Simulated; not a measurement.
# The interstitial Cu_i (void) in LiF (Fm-3m) at charge +1, part 2 of 2

Aim: the structure, spin and electronic states of Cu_i (void) in LiF (Fm-3m) with charge +1. The model is a cell of 54 host atoms with 1 Cu put in.

Plane-wave PAW DFT, PBEsol; relaxation and single points of a defect supercell at fixed charge in a uniform background.

So far: Set-up; Relaxation, PBEsol.

### 3. Single point on the relaxed structure

Level of this step: plane-wave PAW DFT, PBEsol; single point of a charged defect supercell on the structure relaxed with PBEsol; PAW set soft_1.

The relaxed structure is kept and the sampling changed to a 2×2×2 shifted mesh. This run also reports how far each state near the gap is spread.

The sampling is now a 2×2×2 shifted mesh.

qp1.point/input.yaml reads:

```yaml
crystal:
  checkpoint: "../qp1.relax.run"
  host: checkpoint
total_charge: 1
basis:
  ecutwfc: 420
  xc_grid: 2
hamiltonian:
  xc: pbesol
  pseudopotentials: { kind: paw, paw: { folder: soft_1 }, xc_functional: pbe }
kpoints:
  mp_grid: { grid: [2, 2, 2], shift: [0.5, 0.5, 0.5] }
scf:
  occupations: { method: fermi_dirac, width: 0.01 }
  max_iter: 80
output:
  forces: true
  eigenvalues: true
  charged_corrections:
    epsilon: 2.09
    static_epsilon: 9.46
    defect_position: [0.083333, 0.75, 0.75]
  eigenstates: { localisation: true }
  populations: true
  band_densities: [{ bands: [v1, v1] }, { bands: [c1, c1] }]
  write_density: true
  write_potential: true
  volumetric_format: npy
checkpoint:
  read: "../qp1.relax.run"
  write: "../qp1.point.run"
  compress: false
  write_wavefunctions: false
  write_every: 100000
```

Launch:

```
$ dft run input.yaml --threads 4 --pin off --max-ram 7536MiB --backend cpu --events-out ev --progress --plain --runs-dir out
```

Numbers of over 12 decimals in the logs are rounded to 6 here.

Output:

```text
[...]
crystal.checkpoint: the structure is that of <dir>, a `relax` run, at its step 12: its result, under pbesol at a charge of 1 e; 55 atoms read, 0 with a starting moment; crystal.structure_sha256 for this input is
[...]
Crystal: 55 atoms, lattice volume = 434.138 Å³
Basis set: ecut = 420 eV, 8441 PW (Γ), exchange–correlation on 120×120×120 points (8 copies of the dense FFT grid, shifted against one another)
Bands: 199, of which v1, the nominal top of the filled ones, is band 144 counted from 1 (143 counted from 0)
Symmetry: 1 space group operations
[...]
k-points: 4 of 8 (time reversal used)
[...]
SCF iter   6: F=-33766.613485 eV  HF=-33766.613485 eV  |F-HF|=4.57e-8  |Δ(HF+E_count)|=   6.21e-7  Δρ=5.25e-6  dr2=6.73e-8  ethr=3.47e-11  ⟨swp⟩=17.0  Hψ=5563  notcnv=0
SCF 1 converged in 6 iterations: F = -33766.613485 eV  dr2 = 6.73e-8
[...]
SCF converged after 6 iterations
Free energy (F): -33766.613485 eV
[...]
Internal energy: -33766.613485 eV  (E = F + TS)
E sigma→0 (E₀):  -33766.613485 eV
Fermi energy:    7.339939 eV
[...]
--- Forces (eV/Å), atoms counted from 1 ---
  atom   1  Li     0.00111308    -0.00434367     0.00159499
  atom   2  F     -0.00437742    -0.00237089     0.00134195
  [... 2 atoms left out ...]
  atom   5  Li    -0.00372662    -0.00729882    -0.01185255
  [... 6 atoms left out ...]
  atom  12  F     -0.00058517    -0.00108615     0.00071328
  atom  13  Li    -0.00114823    -0.00400476     0.00379830
  [... 2 atoms left out ...]
  atom  16  F     -0.00067049     0.01736351     0.01111239
  atom  17  Li     0.00153431     0.00140151     0.00113914
  atom  18  F     -0.02230342    -0.00338097    -0.01012859
  [... 16 atoms left out ...]
  atom  35  Li     0.00268309    -0.00173311    -0.00241868
  [... 14 atoms left out ...]
  atom  50  F      0.00342158     0.00262001    -0.00207664
  [... 3 atoms left out ...]
  atom  54  F      0.01250801     0.00978894     0.00239882
  atom  55  Cu    -0.00135739    -0.00735938     0.00504013
  max |Σ_I F_I| component: 3.15e-5 eV/Å
--- Charged-cell corrections in eV (Makov–Payne, q = +1.000 e, ε = 2.090 of the electrons, 9.460 with the ions) ---
[...]
E_corr1          = +1.314032  (monopole, q²α_M/2εL)
  F Makov-Payne    = n/a  (the rows are of the electrons' constant alone; dft place-levels tells what screens the charge)
[...]
--- Band table (eV) ---
[...]
[... further k-points left out ...]
--- Löwdin populations: 55 sites ---
  site symbol       q [e]
     0     Li      2.2211
     1      F      7.7173
  [... 2 atoms left out ...]
     4     Li      2.2290
  [... 6 atoms left out ...]
    11      F      7.7075
    12     Li      2.2262
  [... 2 atoms left out ...]
    15      F      7.6733
    16     Li      2.2261
    17      F      7.6718
  [... 16 atoms left out ...]
    34     Li      2.2262
  [... 14 atoms left out ...]
    49      F      7.7154
  [... 3 atoms left out ...]
    53      F      7.6731
    54     Cu     18.2699
  spilling = 0.005745 (of n_electrons = 288.000000)
--- Band densities, each state counted as filled ---
  window                                       electrons  max residual (eV)  cut levels
  bands: [v1, v1]                               2.000000             3.3e-9           0
  bands: [c1, c1]                               2.000000             4.3e-5           0
```

Elapsed: 23 s, on 4 threads of Arm Neoverse V2, shared host; peak memory 1.9 GiB; 81 s of CPU time.

The column dr2 measures how far the density is from self-consistency, as an energy; F and HF (Harris–Foulkes) agree once it is small.

Under PBEsol at a 2×2×2 shifted mesh the largest force component on this structure is 0.02 eV/Å.

States next to the filling edge at the first k-point, on the run's own zero (eigenstates.tsv). The participation number counts the atoms that a state is spread over, of 55; bands count from 0.

```
spin  band  energy (eV)  occupation  participation  largest share on  share
both   138        1.481        2.00           11.4               F14   0.16
both   139        4.778        2.00            1.3              Cu55   0.89
both   140        4.947        2.00            1.2              Cu55   0.90
both   141        4.950        2.00            1.2              Cu55   0.90
both   142        5.600        2.00            1.3              Cu55   0.87
both   143        5.621        2.00            1.3              Cu55   0.87
both   144        9.046        0.00            7.8              Cu55   0.32
both   145       11.273        0.00           49.1              Cu55   0.04
both   146       11.707        0.00           21.7              Cu55   0.14
both   147       11.877        0.00           35.8              Cu55   0.07
both   148       12.058        0.00           31.9              Cu55   0.08
```

Under PBEsol at the first k-point of a 2×2×2 shifted mesh, the highest filled state is spread over 1 of 55 atoms, and the lowest empty one, 3.43 eV above it, is spread over 8 of 55 atoms.

Valence electrons by atom (Löwdin), nearest atoms first, with the excess over far atoms of the same element, which can also hold differences between inequivalent host sites (the log counts sites from 0):

```
atom  distance from the centre (Å)  electrons  excess
Cu55                          1.10     18.270       -
 F12                          1.72      7.707  -0.010
Li13                          1.84      2.226   0.010
Li17                          1.85      2.226   0.010
Li35                          1.85      2.226   0.010
 F54                          1.91      7.673  -0.044
 F16                          1.92      7.673  -0.044
 F18                          1.92      7.672  -0.045
```

Smooth density of the highest filled band in the bc plane at fractional x = 0.083, through the centre, with atoms of Cu within 0.45 Å of it.

Ten steps, logarithmic in the rise over the least value, from '0' (0.0 Å⁻³) to '9' (1.8 Å⁻³), each cell a mean:
```
222222222222222222222222
222222222222222222222222
222222222222222222222222
222222222222222222222222
222222222222222222222222
222222222222222222210222
222222222222222222214873
322222222222222222247997
422222222222222222237887
322222222222222222223553
222222222222222222222222
222222222222222222222222
222222222222222222222222
222222222222222222222222
222222222222222222222222
222222222222222222222222
222222222222222222222222
222222222222222222222222
222222222222222222222222
222222222222222222222222
222222222222222222222222
222222222222222222222222
222222222222222222222222
222222222222222222222222
```
Columns run along b (8.5 Å), rows up along c (8.5 Å). Atoms in or near the plane, at fractional coordinates: Cu at (0.91, 0.70).

Smooth density of the lowest empty band in the bc plane at fractional x = 0.083, through the centre, with atoms of Cu within 0.45 Å of it.

Ten steps, logarithmic in the rise over the least value, from '_' (0.00 Å⁻³) to '@' (0.13 Å⁻³), each cell a mean:
```
__________________..__________..::--::....::::..
..________________....______..--====--......::::
--::______________....__..::__--++++==--==--..--
==--::__..______________::--..--++****++==--::==
++++--::__________________..__--++**####********
##**++--::____________________--++####**++##%%%%
%%##**==--::________________..--++**##++++%%%%@@
@@%%**==--::..________________::==**##**==@@@@%%
@@%%**==::::::..______________..--++******##%%%%
@@%%**::..__......______________::----==++##%%@@
@@%%**--==::......______________..::::::--++##@@
%%##**--==--__..::..____________..::::..==--==##
**##**==::..__..::....__________..::::::::::::++
++++++==::....::::....____________..::::::....--
--======--::::::::....____________....::::::::::
::------::::::........________________..........
..............__________________________________
________________________________________________
________..______________________________________
________________________________________________
__________________________________....__________
________________________________........________
________________________________..::::::....____
________________________________::::::::::::____
```
Columns run along b (8.5 Å), rows up along c (8.5 Å). Atoms in or near the plane, at fractional coordinates: Cu at (0.91, 0.70).

Electrostatic potential energy in the bc plane at fractional x = 0.083, through the centre, with atoms of Cu within 0.45 Å of it. With pseudopotentials it is smooth inside the atoms' cores, unlike the true potential.

Ten even steps from '0' (-16 eV) to '9' (9 eV), each cell a mean:
```
479998524899985358999852
578878755798788668987886
889614888895138888985698
999822799997207999887799
999986899999757999865689
999998778999999999710048
899998535899987899710004
799998401689874578830000
589998620489974358871000
689888875687787558987311
899725898885148888987777
999832799997328999984699
999986899999868999997799
999999999999988999999889
999998889999987789999878
799998657999974368999744
489998413799985247999842
579878510588787557877874
788615752475159878951588
999721787787228999972289
999976899899768999998689
999998899999988999999889
899998778999876789999867
689997447999974369999743
```
Columns run along b (8.5 Å; values clipped at the 3rd and 97th percentile), rows up along c (8.5 Å). Atoms in or near the plane, at fractional coordinates: Cu at (0.91, 0.70).

From the caveats of place-levels on the PBEsol run of this state at a 2×2×2 shifted mesh, each cut to its opening words:

- charge +1: its alignment with the host at atomic sites is doubtful: the mean over the far sites moves by -0.0667 eV from their farther parts to their nearer, more than [...]
- charge +1: its displacements don't fall off away from the defect: farther atoms stand 0.034 Å off the host's places

### 4. Outcome

```json
{"charge": "+1", "total moment": "none, the run has no spin polarisation", "energy gained in the first finished relaxation of this state as set up": "6.33 eV, from the start as set up", "largest displacement from the places given at the start": "1.55 Å", "neighbours of Cu55": "F 1.94, F 1.94, F 1.95, Li 2.19, F 2.46, F 2.46, Li 2.47, Li 2.47, F 2.47, Li 2.47 Å", "correction by place-levels, image charge and alignment (PBEsol)": "0.74 eV", "highest filled state at the first k-point": "spread over 1 of 55 atoms", "lowest empty state at the first k-point": "3.43 eV above it, spread over 8 of 55 atoms"}
```

At charge +1 the cell relaxes by 6.33 eV from its start (a figure that depends in part on that start) in its first finished relaxation; after the last one (PBEsol) atoms stand up to 1.55 Å from the places given at the start; at the first k-point the highest filled state is spread over 1 of 55 atoms and the lowest empty one lies 3.43 eV above it. place-levels (PBEsol) holds charge +1 at 0 μB, and puts (+2/+1) at 1.74 eV and (+1/0) at 6.92 eV above the valence top, with a gap of 9.06 eV. The energy fell by 6.329 eV from the randomly displaced start; against the sites as typed, Li5 ends farthest off, by 1.55 Å, once the mean shift is taken out. Cu55 ends 1.10 Å from where it was put, so the defect's name tells the start alone. Against a neutral run at the same places, place-levels reads the difference in charge as narrow (1.18 Å where it is widest against the cell, wide from 1.20 Å); the carrier so read can be that of either run. Limits: the images are only 8.5 Å apart; PBEsol makes the gap too small and tends to spread out bound carriers.

[Logs are printed without paths, hosts, clocks, repeated set-up lines and the standing remarks that a program may print on its own settings, such as how far it seeks lower states.]

[Hosts, paths, dates, database ids (printed as entryN), source tags and the programs' standing remarks are cut or masked in the printed files.]

[A defect's name tells the site on which it was built; relaxed atoms can leave that site.]

[For some hosts the program warned that the k-mesh of the response run may be too coarse for force constants and the static dielectric constant; such warnings are not shown here.]
